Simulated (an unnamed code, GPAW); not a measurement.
## Polarisability and absorbance of two-dimensional InS (model structure)

Wanted: the polarisability per area and the absorbance of a InS (model structure) sheet. The structure is a model built here, which may or may not match a known phase. The cell is first relaxed with the unnamed code.

Main program and level: GPAW 26.7.0; DFT, LDA, plane-wave PAW (GPAW data sets), scalar-relativistic, RPA, optical limit.

This is a report of a sequence of runs, with most program output left out.

### Step 1. Set-up

The cell holds 4 atoms: 2 In and 2 S. Its edges and angles: a = 3.889 Å, b = 3.889 Å, c = 33.659 Å, α = 90.0°, β = 90.0°, γ = 60.0°. All Ga replaced by In in a single layer of GaS. Vacuum lies along c. The height across the vacuum is the one that the program set for its solve, not the one typed.

### Step 2. Relaxation

The structure was built or cut out here, so it is relaxed before any spectrum is computed.

This step: DFT, LDA, plane-wave PAW, default files, scalar-relativistic, relaxation (unnamed code).

input.yaml

```yaml
crystal:
  lattice:
    - [3.8894005705, -2.9e-09, 0.0]
    - [1.9447002878, 3.3683196981, 0.0]
    - [0.0, 0.0, 20.56739631]
  atoms:
    - { symbol: In, position: [0.6666666667, 0.6666666667, 0.56392366] }
    - { symbol: In, position: [0.6666666667, 0.6666666667, 0.43607634] }
    - { symbol: S, position: [0.0, 0.0, 0.6198394] }
    - { symbol: S, position: [0.3333333333, 0.3333333333, 0.3801606] }
  periodic: [true, true, false]
kpoints:
  mp_grid: { grid: [7, 7, 1] }
scf:
  occupations: { method: fermi_dirac, width: 0.05 }
hamiltonian:
  xc: lda
output:
  forces: true
  stress: true
relax:
  f_tol: 0.02
  max_steps: 50
  cell: {}
```

Run with:

```sh
$ dft run input.yaml --threads 1 --pin off --max-ram 4096MiB --backend cpu --events-out ev --progress --plain --runs-dir out
```

The job ended after 26 s (1 thread of Arm Neoverse V2, shared host; peak memory 0.49 GiB).

With the open boundary the program solves in a cell lengthened to 33.7 Å along the normal; volumes below are of that cell.

Step by step:

| step | energy less that of the first step (eV) | largest force component (eV/Å) | volume (Å³) |
| --- | --- | --- | --- |
| 1 | 0.0000 | 0.8586 | 440.96 |
| 2 | -0.0327 | 0.5063 | 428.05 |
| 3 | -0.0683 | 0.1736 | 425.56 |
| 4 | -0.0703 | 0.0581 | 422.61 |
| 5 | -0.0710 | 0.0096 | 423.20 |
| 6* | -0.0704 | 0.0099 | 423.20 |

Relaxation steps marked * repeat the geometry before them on a plane-wave basis chosen anew for their cell, so energy and pressure can jump there.

The run keeps the 12 symmetry operations that it works with, so distortions that break them were not tested.

| cell as run | before | after | change |
| --- | --- | --- | --- |
| a (Å) | 3.889 | 3.810 | -2.0 % |
| b (Å) | 3.889 | 3.810 | -2.0 % |

The atoms that moved most (Å, along periodic axes as changes of fractional coordinates times the final cell, across vacuum about the mean position):

| atom | dx | dy | dz | length |
| --- | --- | --- | --- | --- |
| S4 | 0.000 | 0.000 | -0.084 | 0.084 |
| S3 | 0.000 | 0.000 | 0.084 | 0.084 |
| In1 | 0.000 | 0.000 | 0.055 | 0.055 |
| In2 | 0.000 | 0.000 | -0.055 | 0.055 |

Final coordinates:

```xyz
4
Lattice="3.8103 0.0000 0.0000 1.9051 3.2998 0.0000 0.0000 0.0000 33.6591" Properties=species:S:1:pos:R:3
In    3.8103    2.1999   11.6534
In    3.8103    2.1999    8.9140
S     0.0000    0.0000   12.8326
S     1.9051    1.0999    7.7348
```

The relaxation ends with a largest force component of 0.0099 eV/Å.

### Step 3. Ground state

First the ground state: is it a metal or has it a gap?

This step: DFT, LDA, plane-wave PAW (GPAW data sets), scalar-relativistic, ground state (GPAW 26.7.0).

The cell differs from the one that the last finished run ended in (c 33.659 → 20.567 Å).

gs.py

```python
from ase import Atoms
from ase.dft.bandgap import bandgap
from gpaw import GPAW, PW, FermiDirac

atoms = Atoms(['In', 'In', 'S', 'S'],
              cell=[[3.810274882502, -0.000000002864, 0.000000000000],
                    [1.905137443732, 3.299794842216, 0.000000000000],
                    [0.000000000000, 0.000000000000, 20.567396310000]],
              scaled_positions=[[0.666666666667, 0.666666666667, 0.566597484100],
                                [0.666666666667, 0.666666666667, 0.433402515900],
                                [1.000000000000, 1.000000000000, 0.623927619700],
                                [0.333333333333, 0.333333333333, 0.376072380300]],
              pbc=[True, True, False])
atoms.calc = GPAW(mode=PW(400), xc='LDA', kpts={'size': (7, 7, 1), 'gamma': True},
                  occupations=FermiDirac(0.05), maxiter=150, txt='gs.txt')
print('energy (eV)', atoms.get_potential_energy())
print('Fermi level (eV)', atoms.calc.get_fermi_level())
print('valence electrons', atoms.calc.get_number_of_electrons())
print('gap (eV)', bandgap(atoms.calc, output=None)[0])
print('direct gap (eV)', bandgap(atoms.calc, direct=True, output=None)[0])
atoms.calc.write('gs.gpw')
```

Run with:

```sh
$ OMP_NUM_THREADS=1 python gs.py
```

Numbers from this step:

- energy: -17.90 eV
- Fermi energy: -1.473 eV
- gap on the k-mesh: 1.845 eV
- direct gap on the mesh: 1.936 eV
- electrons: 38

There is a gap, 1.84 eV on this mesh (points off the mesh can give less), so no carriers' term is needed.

### Step 4. Bands for the response

The response needs many more empty bands than the density does.

This step: DFT, LDA, plane-wave PAW (GPAW data sets), scalar-relativistic, bands at fixed density (GPAW 26.7.0).

nscf.py

```python
from ase.dft.bandgap import bandgap
from gpaw import GPAW, FermiDirac

calc = GPAW('gs.gpw').fixed_density(kpts={'size': (24, 24, 1), 'gamma': True}, nbands=70, convergence={'bands': 64},
                                    occupations=FermiDirac(0.001), txt='nscf.txt')
print('gap (eV)', bandgap(calc, output=None)[0])
print('direct gap (eV)', bandgap(calc, direct=True, output=None)[0])
print('top band over the Fermi level (eV)', min(calc.get_eigenvalues(kpt=k)[63] for k in range(len(calc.get_ibz_k_points()))) - calc.get_fermi_level())
calc.write('full.gpw', mode='all')
```

Run with:

```sh
$ OMP_NUM_THREADS=1 python nscf.py
```

Read-outs, printed or worked out from the files:

```
gap on the k-mesh : 1.829 eV
```

### Step 5. Dielectric function, RPA

Local fields let the induced charge screen the field inside the cell, which as a rule lowers ε, most along directions where the density is uneven.

This step: DFT, LDA, plane-wave PAW (GPAW data sets), scalar-relativistic, RPA, optical limit (GPAW 26.7.0).

df.py

```python
from gpaw.response.df import DielectricFunction

df = DielectricFunction('full.gpw', frequencies={'type': 'nonlinear', 'domega0': 0.03, 'omega2': 8},
                        ecut=30,
                        eta=0.1,
                        nbands=64,
                        truncation='2D',
                        txt='df.txt')
for direction in ['x', 'z']:
    df.get_polarizability(xc='RPA', direction=direction, filename=f'df_{direction}.csv')
```

Run with:

```sh
$ OMP_NUM_THREADS=1 python df.py
```

This step gave:

| Property | Result |
| --- | --- |
| static polarisability along x | 3.671 Å |
| strongest absorbance peak | 5.608 eV |
| peak absorbance | 23.46 % |

Values under the direct gap are tails of Lorentzian lines. Absorbance of the free sheet, E ∥ x against photon energy; read off at these points:

photon energy (eV), absorbance of the free sheet, E ∥ x (%) and a bar:
```
      0.0        0.0 
      1.0        0.0 
      2.0        0.2 
      3.0        4.4 ######
      4.0       11.9 ###############
      4.2       16.5 #####################
      4.7       17.2 ######################
      5.0       14.8 ###################
      5.6       23.3 ##############################
      6.0       18.2 #######################
      7.0       10.4 #############
      8.0        9.0 ############
      9.0        8.5 ###########
     10.0        7.1 #########
     11.0        7.0 #########
     12.0        4.4 ######
     13.0        2.9 ####
     14.0        3.1 ####
     15.0        3.1 ####
     16.0        3.5 ####
     17.0        3.8 #####
```

The Im polarisability per area has structure finer than the step of the table below, so its rows give means over 0.5 eV, whole bins alone (the curve runs from 0 to 17.9 eV). Peaks (eV: height): E ∥ x 4.16: 7.56, 4.70: 7.01, 5.61: 8.78; E ∥ z 14.13: 1.41.

Values under the direct gap are tails of Lorentzian lines. The Im polarisability per area by photon energy; means over each step:

| photon energy (eV) | E ∥ x (Å) | E ∥ z (Å) |
| --- | --- | --- |
| 0.5 | 0.0182 | 4.4e-4 |
| 1.0 | 0.0410 | 9.7e-4 |
| 1.5 | 0.0782 | 0.00199 |
| 2.0 | 0.179 | 0.00928 |
| 2.5 | 1.09 | 0.0167 |
| 3.0 | 2.44 | 0.0286 |
| 3.5 | 3.13 | 0.0256 |
| 4.0 | 5.49 | 0.0321 |
| 4.5 | 6.54 | 0.0388 |
| 5.0 | 5.97 | 0.0634 |
| 5.5 | 7.36 | 0.0813 |
| 6.0 | 5.42 | 0.106 |
| 6.5 | 3.14 | 0.153 |
| 7.0 | 2.60 | 0.104 |
| 7.5 | 2.28 | 0.0752 |
| 8.0 | 1.98 | 0.0754 |
| 8.5 | 1.95 | 0.0895 |
| 9.0 | 1.68 | 0.139 |
| 9.5 | 1.51 | 0.236 |
| 10.0 | 1.25 | 0.356 |
| 10.5 | 1.08 | 0.399 |
| 11.0 | 0.998 | 0.481 |
| 11.5 | 0.748 | 0.580 |
| 12.0 | 0.617 | 0.515 |
| 12.5 | 0.439 | 0.559 |
| 13.0 | 0.369 | 0.820 |
| 13.5 | 0.389 | 1.12 |
| 14.0 | 0.361 | 1.34 |
| 14.5 | 0.325 | 1.20 |
| 15.0 | 0.331 | 0.883 |
| 15.5 | 0.341 | 0.517 |
| 16.0 | 0.358 | 0.464 |
| 16.5 | 0.363 | 0.516 |
| 17.0 | 0.367 | 0.489 |
| 17.5 | 0.343 | 0.537 |

Re polarisability per area against photon energy:

| photon energy (eV) | E ∥ x (Å) | E ∥ z (Å) |
| --- | --- | --- |
| 0.0 | 3.67 | 0.522 |
| 0.5 | 3.71 | 0.523 |
| 1.0 | 3.86 | 0.526 |
| 1.5 | 4.14 | 0.533 |
| 2.0 | 4.69 | 0.545 |
| 2.5 | 5.86 | 0.547 |
| 3.0 | 5.71 | 0.559 |
| 3.5 | 6.01 | 0.551 |
| 4.0 | 6.67 | 0.576 |
| 4.5 | 3.64 | 0.576 |
| 5.0 | 1.41 | 0.614 |
| 5.5 | 1.66 | 0.605 |
| 6.0 | -2.47 | 0.625 |
| 6.5 | -2.27 | 0.613 |
| 7.0 | -1.77 | 0.570 |
| 7.5 | -1.47 | 0.599 |
| 8.0 | -1.22 | 0.670 |
| 8.5 | -1.20 | 0.719 |
| 9.0 | -1.29 | 0.815 |
| 9.5 | -1.31 | 0.863 |
| 10.0 | -1.22 | 0.847 |
| 10.5 | -1.15 | 0.778 |
| 11.0 | -1.19 | 0.847 |
| 11.5 | -1.10 | 0.683 |
| 12.0 | -1.07 | 0.691 |
| 12.5 | -0.966 | 0.907 |
| 13.0 | -0.778 | 0.825 |
| 13.5 | -0.671 | 0.840 |
| 14.0 | -0.645 | 0.474 |
| 14.5 | -0.574 | -0.0440 |
| 15.0 | -0.490 | -0.274 |
| 15.5 | -0.449 | -0.157 |
| 16.0 | -0.433 | 0.0990 |
| 16.5 | -0.415 | 0.107 |
| 17.0 | -0.429 | 0.125 |
| 17.5 | -0.439 | 0.176 |

### Step 6. Results

```yaml
static_polarisability_along_x: 3.67 Å
strongest_absorbance_peak: 5.61 eV
peak_absorbance: 23.5 %
```

**Reading.** At this level (LDA, RPA) the InS sheet has a static in-plane polarisability of 3.67 Å and absorbs 0.5 % of green light at normal incidence. In the base run the highest peak of the absorbance is 23.5 % of normally incident light, at 5.61 eV (E ∥ x, up to 18 eV). On the mesh the gap is 1.83 eV and the least direct gap 1.94 eV, so on this mesh the band edges lie at different points. Excitons and phonon-assisted transitions are missing; LDA gaps are as a rule too small, which pulls the onset down and the polarisability up. Spin-orbit coupling is left out although heavy atoms are present. The sum runs over mesh points, so small or evenly spaced maxima can still be ripples of the mesh. The curves end at 18 eV, about where the summed bands run out. GPAW gives the polarisability directly, with the Coulomb interaction cut off across the sheet.

[Machine, clock and banner lines and Python warnings are left out of the logs.]

[Logs are printed without paths, hosts, clocks, repeated set-up lines and the standing remarks that a program may print on its own settings, such as how far it seeks lower states.]

[Hosts, paths, dates, database ids (printed as entryN), source tags and the programs' standing remarks are cut or masked in the printed files.]
